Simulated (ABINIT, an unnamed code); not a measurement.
LiGeN (P6_3mc), treated twice.

Symmetry: P6_3mc, No. 186, hexagonal system. The conventional cell has a = 3.012 Å, b = 3.012 Å, c = 9.419 Å, α = 90.00°, β = 90.00°, γ = 120.00°. Nearest to Li lie 3 N at 2.18 Å. Nearest to Ge lie 3 N at 2.00 Å. Nearest to N lie 3 Ge at 2.00 Å and 3 Li at 2.18 Å. Farther neighbours and most contacts between anions are not listed.

```xyz
6
Lattice="3.0124 0.0000 0.0000 -1.5062 2.6088 0.0000 0.0000 0.0000 9.4195" Properties=species:S:1:pos:R:3 pbc="T T T"
Li    1.5062    0.8696    7.0024
Li    0.0000    1.7392    2.2926
Ge    0.0000    0.0000    4.6911
Ge    0.0000    0.0000    9.4008
N     0.0000    1.7392    5.6820
N     1.5062    0.8696    0.9723
```

The cell and positions are those that the Materials Project relaxed with its own functionals (PBE, PBE+U or r2SCAN), kept fixed.

The first (ABINIT, G0W0 on PBE, norm-conserving files, 3×3×1 mesh, 71 bands, screening to 114.3 eV, Godby-Needs plasmon pole) moved the gap on the mesh from 2.61 eV to 3.29 eV.

Q: What gap does the second give (unnamed code, G0W0 on PBE, norm-conserving files, 3×3×1 mesh, 71 bands, screening to 114.29 eV, contour deformation)?

3.22 eV, that is −0.07 eV from the first. These two treatments agree here; that need not hold for other pole counts or grids.

In the G0W0 run levels were corrected at 2 k points alone, so a gap called «on the mesh» is the least over those, and an edge elsewhere would be missed.

A denser mesh or path gives a starting gap of 1.45 eV: the GW mesh misses a band edge, so its gaps are not the fundamental one.

Wall times in the study that this comes from, which may hold more runs than are used here (PBE, LiGeN, 6 atoms), on shared hosts:

| program | run | k-mesh | cutoff | bands | empty bands | screening cutoff | frequencies | hardware | wall time |
| --- | --- | --- | --- | --- | --- | --- | --- | --- | --- |
| unnamed code | G0W0 | 3×3×1 | 979.6 eV | – | 49 | 114.3 eV | contour deformation | 4 threads of Arm Neoverse V2 | 2.2 s |

Each time is that of one step. Some steps read the files of earlier runs, which need not all be listed here.

[Paths, hosts, dates, memory and timing lines, banners, echoed tables and standing remarks are left out of the program output.]

[Logs are printed without paths, hosts, clocks, repeated set-up lines and the standing remarks that a program may print on its own settings, such as how far it seeks lower states.]

[Runs of the session that timed out or met a known fault of the program may be left out.]

[Hosts, paths, dates, database ids (printed as entryN), source tags and the programs' standing remarks are cut or masked in the printed files.]

[G0W0 gaps are taken among the corrected bands and points alone; a level outside them can change the order at an edge.]

[Where the unnamed code stands beside ABINIT at settings called matched, ABINIT's density can come from a denser mesh and the files from another edition; pairs whose starting gaps differed by over 0.03 eV were left out, so agreement reads better than it is.]
